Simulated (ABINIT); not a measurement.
TlCl (Pm-3m), treated twice.

The database entry behind the starting cell differs from later determinations by our own check (0.1 to 0.3 % short, probably kX units), so it need not match the best structure at ambient conditions.

```xyz
2
Lattice="3.8340 0.0000 0.0000 0.0000 3.8340 0.0000 0.0000 0.0000 3.8340" Properties=species:S:1:pos:R:3 pbc="T T T"
Tl    0.0000    0.0000    0.0000
Cl    1.9170    1.9170    1.9170
```

The cell and positions come from the Crystallography Open Database and are kept as given unless a step says otherwise. Spin-orbit coupling is left out unless a run names it.

The first (ABINIT, G0W0 on PBE, norm-conserving files, 4×4×4 mesh, 82 bands, screening to 130.6 eV, Godby-Needs plasmon pole) moved the gap on the mesh from 2.08 eV to 3.22 eV.

**Question.** What gap does the second give (ABINIT, evGW on PBE, norm-conserving files, 4×4×4 mesh, 82 bands, screening to 130.6 eV, Godby-Needs plasmon pole, carried to self-consistency)?

3.76 eV, that is +0.54 eV from the first. Updating W too weakens the screening and widens the gap further.

The 4×4×4 mesh is coarse for this cell, which bears on the long-range parts of exchange and screening.

Where an edge is built on 6p states of lead, bismuth or thallium, scalar-relativistic gaps usually stand too wide, by a few tenths to over one eV.

Measured cost of this study's runs, whether or not they are used above (ABINIT, PBE, TlCl, 2 atoms, cutoff 34 Ha), all on 8 MPI ranks of Arm Neoverse V2, shared host:

| run | k-mesh | bands | screening cutoff | frequencies | runs | wall time |
| --- | --- | --- | --- | --- | --- | --- |
| SCF | 6×6×6 | – | – | – | 1 | 7.8 s |
| states at fixed density | 4×4×4 | 90 | – | – | 1 | 14 s |
| screening | 4×4×4 | 82 | 4.8 Ha | plasmon pole | 1 | 10 s |
| G0W0 self-energy | 4×4×4 | 82 | 4.8 Ha | plasmon pole | 1 | 4.8 s |
| screening, one cycle | 4×4×4 | 82 | 4.8 Ha | plasmon pole | 6 | 4 to 8.7 s each |
| evGW self-energy, one cycle | 4×4×4 | 82 | 4.8 Ha | plasmon pole | 3 | 38 s each |

Each time is that of one step. Some steps read the files of earlier runs, which need not all be listed here.

[Paths, hosts, dates, memory and timing lines, banners, echoed tables and standing remarks are left out of the program output.]

[Logs are printed without paths, hosts, clocks, repeated set-up lines and the standing remarks that a program may print on its own settings, such as how far it seeks lower states.]

[Runs of the session that timed out or met a known fault of the program may be left out.]

[Hosts, paths, dates, database ids (printed as entryN), source tags and the programs' standing remarks are cut or masked in the printed files.]

[G0W0 gaps are taken among the corrected bands and points alone; a level outside them can change the order at an edge.]

[Where the unnamed code stands beside ABINIT at settings called matched, ABINIT's density can come from a denser mesh and the files from another edition; pairs whose starting gaps differed by over 0.03 eV were left out, so agreement reads better than it is.]
